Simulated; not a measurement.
# Cd2P3Cl (C2/c): Br_Cl, q = 0

Aim: the structure, spin and electronic states of Br_Cl in Cd2P3Cl (C2/c) with charge 0. The model is a cell of 24 host atoms with 1 Cl taken out and 1 Br put in.

Calculated with an electronic-structure code; plane-wave PAW DFT, PBEsol; relaxation and single points of a defect supercell.

### 1. Starting point

The cell holds 24 atoms: 8 Cd, 12 P, 3 Cl and 1 Br. Cell: a = 7.953 Å, b = 8.971 Å, c = 7.508 Å, α = 90.0°, β = 100.9°, γ = 90.0°. It derives from Cd2P3Cl (space group C2/c). Nearest the centre at fractional (0.500, 0.364, 0.250): Br22 at 0.00 Å, Cd2 at 2.67 Å, Cd3 at 2.67 Å, Cd1 at 3.36 Å, Cd4 at 3.36 Å, Cd7 at 3.67 Å, Cd6 at 3.67 Å, P13 at 3.73 Å.

Known beforehand: the electronic dielectric constant, principal values (8.33, 8.46, 9.98), and the static one, principal values (12.22, 13.62, 18.57), computed on the host (DFPT, PBEsol).

The cell's shortest repeat is 7.5 Å.

### 2. Geometry, PBEsol

Each atom starts 0.03 Å or so off its site in a random direction: a symmetric start keeps its symmetry, and would miss off-centre moves and Jahn–Teller distortions. Forces are taken at the zone centre alone.

Input file q0.relax/input.yaml:

```yaml
crystal:
  lattice:
    - [7.95332339, 0.0, -0.02037113]
    - [0.0, 8.97108647, 0.0]
    - [-1.39705222, 0.0, 7.37683381]
  atoms:
    - { symbol: Cd, position: [0.2422056, 0.65358823, 0.28983699] }
    - { symbol: Cd, position: [0.7422056, 0.15358823, 0.28983699] }
    - { symbol: Cd, position: [0.2577944, 0.15358823, 0.21016301] }
    - { symbol: Cd, position: [0.7577944, 0.65358823, 0.21016301] }
    - { symbol: Cd, position: [0.2577944, 0.84641177, 0.71016301] }
    - { symbol: Cd, position: [0.7577944, 0.34641177, 0.71016301] }
    - { symbol: Cd, position: [0.2422056, 0.34641177, 0.78983699] }
    - { symbol: Cd, position: [0.7422056, 0.84641177, 0.78983699] }
    - { symbol: P, position: [0.3818583, 0.95407315, 0.03215689] }
    - { symbol: P, position: [0.8818583, 0.45407315, 0.03215689] }
    - { symbol: P, position: [0.1181417, 0.45407315, 0.46784311] }
    - { symbol: P, position: [0.6181417, 0.95407315, 0.46784311] }
    - { symbol: P, position: [0.1181417, 0.54592685, 0.96784311] }
    - { symbol: P, position: [0.6181417, 0.04592685, 0.96784311] }
    - { symbol: P, position: [0.3818583, 0.04592685, 0.53215689] }
    - { symbol: P, position: [0.8818583, 0.54592685, 0.53215689] }
    - { symbol: P, position: [0.0, 0.30239195, 0.25] }
    - { symbol: P, position: [0.5, 0.80239195, 0.25] }
    - { symbol: P, position: [0.0, 0.69760805, 0.75] }
    - { symbol: P, position: [0.5, 0.19760805, 0.75] }
    - { symbol: Cl, position: [0.0, 0.86396487, 0.25] }
    - { symbol: Cl, position: [0.5, 0.36396487, 0.25] }
    - { symbol: Cl, position: [0.0, 0.13603513, 0.75] }
    - { symbol: Cl, position: [0.5, 0.63603513, 0.75] }
  supercell: [1, 1, 1]
  defects: [{ substitution: { at: 21, symbol: Br } }]
basis:
  ecutwfc: 420
  xc_grid: 2
hamiltonian:
  xc: pbesol
  pseudopotentials: { kind: paw, paw: { folder: soft_1 }, xc_functional: pbe }
kpoints:
  mp_grid: { grid: [1, 1, 1] }
scf:
  occupations: { method: fixed }
  max_iter: 60
output:
  forces: true
  charged_corrections:
    epsilon: [[8.35, 0.0, -0.17], [0.0, 8.46, 0.0], [-0.17, 0.0, 9.96]]
    static_epsilon: [[13.72, 0.0, 0.71], [0.0, 12.22, 0.0], [0.71, 0.0, 18.47]]
relax:
  f_tol: 0.02
  max_steps: 80
  random_displacement: { amplitude: 0.03, seed: 6464 }
checkpoint:
  write: "../q0.relax.run"
  compress: false
  write_wavefunctions: true
  write_every: 100000
```

On the command line:

```
$ dft run input.yaml --threads 8 --pin off --max-ram 15073MiB --backend cpu --events-out ev --progress --plain --runs-dir out
```

Numbers of over 12 decimals in the logs are rounded to 6 here.

The log of the run:

```text
[... repeated set-up lines and file paths are left out, and long positions are rounded to six places ...]
Engine: dft, aarch64-unknown-linux-gnu
Pseudopotentials: kind: paw
Pseudopotential: Cd, paw, valence charge 20, recommended cutoff 420 eV (normal), soft_1/Cd.paw
Pseudopotential: P, paw, valence charge 5, recommended cutoff 420 eV (normal), soft_1/P.paw
Pseudopotential: Cl, paw, valence charge 7, recommended cutoff 420 eV (normal), soft_1/Cl.paw
Pseudopotential: Br, paw, valence charge 7, recommended cutoff 420 eV (normal), soft_1/Br.paw
Functional definition: PBEsol
  exchange = pbesol_x
  correlation = pbesol_c
Crystal: 24 atoms, lattice volume = 526.081 Å³
Basis set: ecut = 420 eV, 10285 PW (Γ), exchange–correlation on 108×120×108 points (8 copies of the dense FFT grid, shifted against one another)
Bands: 149, of which v1, the nominal top of the filled ones, is band 124 counted from 1 (123 counted from 0)
Symmetry: 1 space group operations
k-points: 1
Non-local potential: Cd, projectors of the file, l = 0: 3, l = 1: 2, l = 2: 2, l = 3: 1
Non-local potential: P, projectors of the file, l = 0: 2, l = 1: 2, l = 2: 1
Non-local potential: Cl, projectors of the file, l = 0: 2, l = 1: 2, l = 2: 1
Non-local potential: Br, projectors of the file, l = 0: 2, l = 1: 2, l = 2: 2
PAW form: soft (Blöchl's): semilocal exchange-correlation on the pseudo side does not see the compensation charge
PAW frozen core: Cd, regenerated for the run's functional, and the local potential with it (the file was generated under x = pbe(κ = 0.804, μ = 0.219515), c = pbe(β = 0.066725))
PAW frozen core: P, regenerated for the run's functional, and the local potential with it (the file was generated under x = pbe(κ = 0.804, μ = 0.219515), c = pbe(β = 0.066725))
PAW frozen core: Cl, regenerated for the run's functional, and the local potential with it (the file was generated under x = pbe(κ = 0.804, μ = 0.219515), c = pbe(β = 0.066725))
PAW frozen core: Br, regenerated for the run's functional, and the local potential with it (the file was generated under x = pbe(κ = 0.804, μ = 0.219515), c = pbe(β = 0.066725))
PAW one-centre angular grid: Cd, 590 points (default); XC on 64 Gauss nodes
PAW one-centre angular grid: P, 110 points (default); XC on 64 Gauss nodes
PAW one-centre angular grid: Cl, 110 points (default); XC on 64 Gauss nodes
PAW one-centre angular grid: Br, 110 points (default); XC on 64 Gauss nodes
Initial density: superposition of atomic densities (chi_scale 0.1, normalization cell, long waves kept (reshape's long-wave potential 0.08 eV rms))
Initial wavefunctions: pseudopotential atomic-orbital guess
Functional: x = pbesol(κ = 0.804, μ = 0.123457), c = pbesol(β = 0.046)
SCF iter   1: F=—  HF=-80286.760671 eV  |F-HF|=—  |Δ(HF+E_count)|=         —  Δρ=5.10e-2  dr2=2.73e1  ethr=3.10e-3  ⟨swp⟩=6.0  Hψ=558  notcnv=0  defer=23
preconditioner: auto → Resta (q_TF=auto, 2.407 Å⁻¹)  ε∞=5.5  [insulator: Δε(μ)=1.155 eV  Ē_g=10.327 eV  n_scr=118 (ndim 8)  ℏωp=22.0 eV  f_vac=0.017  ε∞_Penn≈5.5]
SCF iter   2: F=—  HF=-80280.635130 eV  |F-HF|=—  |Δ(HF+E_count)|=    6.13e0  Δρ=1.94e-2  dr2=3.22e0  ethr=3.10e-3  ⟨swp⟩=3.0  Hψ=274  notcnv=0  defer=20
SCF iter   3: F=—  HF=-80279.818457 eV  |F-HF|=—  |Δ(HF+E_count)|=   8.17e-1  Δρ=7.89e-3  dr2=5.43e-1  ethr=1.30e-3  ⟨swp⟩=2.0  Hψ=168  notcnv=0  defer=23
SCF iter   4: F=—  HF=-80279.673764 eV  |F-HF|=—  |Δ(HF+E_count)|=   1.45e-1  Δρ=2.16e-3  dr2=2.65e-2  ethr=2.19e-4  ⟨swp⟩=4.0  Hψ=261  notcnv=0  defer=23
SCF iter   5: F=—  HF=-80279.674622 eV  |F-HF|=—  |Δ(HF+E_count)|=   8.58e-4  Δρ=9.67e-4  dr2=5.32e-3  ethr=1.07e-5  ⟨swp⟩=2.0  Hψ=283  notcnv=0  defer=23
SCF iter   6: F=—  HF=-80279.674630 eV  |F-HF|=—  |Δ(HF+E_count)|=   8.02e-6  Δρ=2.38e-4  dr2=5.57e-4  ethr=2.15e-6  ⟨swp⟩=2.0  Hψ=246  notcnv=0  defer=23
SCF iter   7: F=—  HF=-80279.674895 eV  |F-HF|=—  |Δ(HF+E_count)|=   2.65e-4  Δρ=7.89e-5  dr2=5.77e-5  ethr=2.25e-7  ⟨swp⟩=2.0  Hψ=220  notcnv=0  defer=23
SCF iter   8: F=-80279.674946 eV  HF=-80279.674941 eV  |F-HF|=4.79e-6  |Δ(HF+E_count)|=   4.62e-5  Δρ=2.53e-5  dr2=6.18e-6  ethr=4.03e-9  ⟨swp⟩=6.0  Hψ=544  notcnv=0
SCF 1 converged in 8 iterations: F = -80279.674946 eV  dr2 = 6.18e-6
  greatest PAW one-centre occupation: 1.000 electrons in one spin orbital (limit 2), on the Cd atom at site 2 (counted from 0), in its partial waves of l = 0
relax step   1: F+E_penalty+E_count = -80279.67494554 eV  Δ(F+E_penalty+E_count) = +0.000e0 eV  max|allowed force component| = 9.459e-1 eV/Å  Δτ_max = 0.0000 Å  (8 SCF iters, dr2 threshold 1.00e-5 eV, accepted)
[... the SCF cycles and remarks between the steps are left out from here to the last step ...]
relax step   2: F+E_penalty+E_count = -80279.92092753 eV  Δ(F+E_penalty+E_count) = -2.460e-1 eV  max|allowed force component| = 4.319e-1 eV/Å  Δτ_max = 0.1933 Å  (5 SCF iters, dr2 threshold 5.59e-5 eV, accepted)
relax step   3: F+E_penalty+E_count = -80279.96205332 eV  Δ(F+E_penalty+E_count) = -4.113e-2 eV  max|allowed force component| = 7.642e-2 eV/Å  Δτ_max = 0.0380 Å  (4 SCF iters, dr2 threshold 1.17e-5 eV, accepted)
relax step   4: F+E_penalty+E_count = -80279.96976195 eV  Δ(F+E_penalty+E_count) = -7.709e-3 eV  max|allowed force component| = 3.749e-2 eV/Å  Δτ_max = 0.0297 Å  (6 SCF iters, accepted)
relax step   5: F+E_penalty+E_count = -80279.97278335 eV  Δ(F+E_penalty+E_count) = -3.021e-3 eV  max|allowed force component| = 2.513e-2 eV/Å  Δτ_max = 0.0208 Å  (6 SCF iters, accepted)
SCF iter   1: F=—  HF=-80279.973715 eV  |F-HF|=—  |Δ(HF+E_count)|=         —  Δρ=5.66e-4  dr2=1.19e-3  ethr=5.06e-6  ⟨swp⟩=6.0  Hψ=330  notcnv=0  defer=23
SCF iter   2: F=—  HF=-80279.973504 eV  |F-HF|=—  |Δ(HF+E_count)|=   2.10e-4  Δρ=2.92e-4  dr2=2.39e-4  ethr=4.81e-7  ⟨swp⟩=3.0  Hψ=244  notcnv=0  defer=23
SCF iter   3: F=—  HF=-80279.973438 eV  |F-HF|=—  |Δ(HF+E_count)|=   6.66e-5  Δρ=4.46e-5  dr2=7.28e-6  ethr=9.65e-8  ⟨swp⟩=3.0  Hψ=212  notcnv=0  defer=23
SCF iter   4: F=—  HF=-80279.973481 eV  |F-HF|=—  |Δ(HF+E_count)|=   4.27e-5  Δρ=1.12e-5  dr2=8.09e-7  ethr=2.93e-9  ⟨swp⟩=2.0  Hψ=222  notcnv=0  defer=23
SCF iter   5: F=-80279.973481 eV  HF=-80279.973481 eV  |F-HF|=2.32e-8  |Δ(HF+E_count)|=   2.65e-8  Δρ=3.86e-6  dr2=9.92e-8  ethr=4.03e-11  ⟨swp⟩=6.0  Hψ=534  notcnv=0
SCF 6 converged in 5 iterations: F = -80279.973481 eV  dr2 = 9.92e-8
relax step   6: F+E_penalty+E_count = -80279.97348058 eV  Δ(F+E_penalty+E_count) = -6.972e-4 eV  max|allowed force component| = 8.755e-3 eV/Å  Δτ_max = 0.0137 Å  (5 SCF iters, accepted)
NSCF: frozen V_eff on 1 k-points
the band table was solved once a step of the walk had ended and its energy, with any forces and stress, was formed, with the checks that follow a solve (712 applications of the Hamiltonian). They found nothing against the state; [...]
SCF converged after 5 iterations
Free energy (F): -80279.973481 eV
Harris-Foulkes:  -80279.973481 eV  (|F-HF|=2.32e-8)
Internal energy: -80279.973481 eV  (E = F + TS)
E sigma→0 (E₀):  -80279.973481 eV
Fermi energy:    7.633682 eV
--- Per-component energies (eV) ---
  E_band       = -3953.202013
  E_kinetic    = 4942.386714
  E_local      = -33559.653671  (includes V_loc(G=0)·N_el)
  E_nonlocal   = 1516.753710
  E_hartree    = 15227.876060
  E_xc         = -2626.399887
  E_vxc        = -2758.531044  (∫ρ·V_xc dr)
  E_paw        = -42943.440728  (= ΣΔE_a)
  E_vpaw       = -4549.945752  (= ΣTr[D̂ρ^β])
  E_aug_tail   = 0.002887  (compensation charges beyond the density's cutoff)
  E_ewald      = -22841.114972
  E_core_change = 3.616408  (= ΣΔE_core)
  E_smearing   = -0.000000  (= −TS)
  E_closure    = -0.000000  (closes the sum)
  Σ components = -80279.973481   (vs F -80279.973481, Δ=0.00e0)
--- Forces (eV/Å), atoms counted from 1 ---
  atom   1  Cd     0.00079638    -0.00240618     0.00231617
  atom   2  Cd    -0.00076749     0.00247342    -0.00078664
  atom   3  Cd     0.00298955     0.00114365    -0.00538186
  atom   4  Cd     0.00248106    -0.00355221    -0.00435044
  atom   5  Cd     0.00212229    -0.00335373    -0.00875379
  atom   6  Cd     0.00247000     0.00129427    -0.00237618
  atom   7  Cd     0.00183488     0.00202222     0.00188160
  atom   8  Cd    -0.00409157    -0.00492839    -0.00074141
  atom   9  P      0.00004691     0.00071078     0.00546759
  atom  10  P     -0.00484116     0.00001165    -0.00245254
  atom  11  P      0.00272211    -0.00397611     0.00131916
  atom  12  P      0.00068100    -0.00421770     0.00810142
  atom  13  P      0.00542331     0.00093270     0.00133578
  atom  14  P     -0.00108240     0.00474541     0.00810121
  atom  15  P      0.00074747    -0.00011108     0.00453765
  atom  16  P     -0.00303476     0.00151544    -0.00365126
  atom  17  P     -0.00505010     0.00111471     0.00294712
  atom  18  P     -0.00715000     0.00099768    -0.00655277
  atom  19  P     -0.00320037    -0.00049487     0.00294740
  atom  20  P     -0.00815096    -0.00064501    -0.00716543
  atom  21  Cl     0.00435824     0.00679815    -0.00084373
  atom  22  Br     0.00274052     0.00667472     0.00294895
  atom  23  Cl     0.00398279    -0.00684510    -0.00115234
  atom  24  Cl     0.00392463     0.00013514     0.00232674
  max |Σ_I F_I| component: 4.77e-5 eV/Å
--- Band table (eV) ---
  k-point 0: bands = ["-94.2978", "-94.2965", "-94.2768", "-94.2753", [... 141 left out ...] "12.6280", "12.7852", "12.9218", "13.5026"]
--- Relaxed structure (6 steps of the walk, 6 accepted, 0 SCFs on fresh bases) ---
  F+E_penalty+E_count = -80279.97348058 eV   max|allowed force component| = 8.755e-3 eV/Å
  atoms:
    - { symbol: Cd, position: [0.244630, 0.653286, 0.291450] }
    - { symbol: Cd, position: [0.750738, 0.147938, 0.293949] }
    - { symbol: Cd, position: [0.250391, 0.148182, 0.207166] }
    - { symbol: Cd, position: [0.755424, 0.652836, 0.208075] }
    - { symbol: Cd, position: [0.256551, 0.847416, 0.708416] }
    - { symbol: Cd, position: [0.756283, 0.347727, 0.707329] }
    - { symbol: Cd, position: [0.245264, 0.348460, 0.792284] }
    - { symbol: Cd, position: [0.743298, 0.846694, 0.792629] }
    - { symbol: P, position: [0.384942, 0.951210, 0.031946] }
    - { symbol: P, position: [0.884526, 0.451909, 0.031582] }
    - { symbol: P, position: [0.116322, 0.452183, 0.467954] }
    - { symbol: P, position: [0.615362, 0.951079, 0.468774] }
    - { symbol: P, position: [0.114521, 0.549879, 0.967710] }
    - { symbol: P, position: [0.615061, 0.048840, 0.968371] }
    - { symbol: P, position: [0.385411, 0.048986, 0.532321] }
    - { symbol: P, position: [0.886116, 0.549760, 0.531881] }
    - { symbol: P, position: [0.000375, 0.304794, 0.249876] }
    - { symbol: P, position: [0.500324, 0.804137, 0.250324] }
    - { symbol: P, position: [-9.968051328301808e-6, 0.697855, 0.749836] }
    - { symbol: P, position: [0.500702, 0.196688, 0.750329] }
    - { symbol: Cl, position: [-0.000203, 0.875475, 0.248823] }
    - { symbol: Br, position: [0.500269, 0.384190, 0.250784] }
    - { symbol: Cl, position: [0.000343, 0.128347, 0.747290] }
    - { symbol: Cl, position: [0.499667, 0.626394, 0.751872] }
```

Elapsed: 7.9 s, on 8 threads of Arm Neoverse V2, shared host; peak memory 0.59 GiB.

Step by step:

```csv
step,energy less that of the first step (eV),largest force component (eV/Å)
1,0.0000,0.9459
2,-0.2460,0.4319
3,-0.2871,0.0764
4,-0.2948,0.0375
5,-0.2978,0.0251
6,-0.2985,0.0088
```

The atoms that moved most (Å, from the sites as typed, ahead of the random displacement, the mean shift of all atoms taken out):

```csv
atom,dx,dy,dz,length
Br22,-0.001,0.176,0.005,0.176
Cl21,-0.002,0.098,-0.009,0.098
Cl24,-0.007,-0.092,0.014,0.093
Cd2,0.060,-0.056,0.030,0.087
Cd3,-0.057,-0.054,-0.022,0.081
Cl23,0.004,-0.074,-0.020,0.077
P16,0.032,0.029,-0.002,0.043
P13,-0.031,0.030,-0.001,0.043
```

The relaxed structure:

```xyz
24
Lattice="7.9533 0.0000 -0.0204 0.0000 8.9711 0.0000 -1.3971 0.0000 7.3768" Properties=species:S:1:pos:R:3 pbc="T T T"
Cd    1.5385    5.8607    2.1450
Cd    5.5602    1.3272    2.1531
Cd    1.7020    1.3294    1.5231
Cd    5.7174    5.8566    1.5195
Cd    1.0507    7.6022    5.2206
Cd    5.0268    3.1195    5.2024
Cd    0.8438    3.1261    5.8396
Cd    4.8043    7.5958    5.8320
P     3.0169    8.5334    0.2278
P     6.9908    4.0541    0.2150
P     0.2714    4.0566    3.4496
P     4.2393    8.5322    3.4455
P    -0.4411    4.9330    7.1363
P     3.5389    0.4382    7.1310
P     2.3216    0.4395    3.9190
P     6.3045    4.9319    3.9055
P    -0.3461    2.7343    1.8433
P     3.6295    7.2140    1.8364
P    -1.0476    6.2605    5.5314
P     2.9340    1.7645    5.5249
Cl   -0.3492    7.8540    1.8355
Br    3.6284    3.4466    1.8398
Cl   -1.0413    1.1514    5.5126
Cl    2.9236    5.6194    5.5363
```

The largest force component ends at 0.0088 eV/Å, within the tolerance of 0.02 eV/Å. The energy fell by 0.30 eV, counted from the randomly displaced start.

Neighbours of Br22 at the end:

```csv
atom,distance (Å)
Cd3,2.880
Cd2,2.885
Cd4,3.205
Cd1,3.208
Cd6,3.656
Cd7,3.665
P16,3.693
P13,3.699
```

[end of part 1 of 2]

[Logs are printed without paths, hosts, clocks, repeated set-up lines and the standing remarks that a program may print on its own settings, such as how far it seeks lower states.]

[Hosts, paths, dates, database ids (printed as entryN), source tags and the programs' standing remarks are cut or masked in the printed files.]

[A defect's name tells the site on which it was built; relaxed atoms can leave that site.]

[For some hosts the program warned that the k-mesh of the response run may be too coarse for force constants and the static dielectric constant; such warnings are not shown here.]
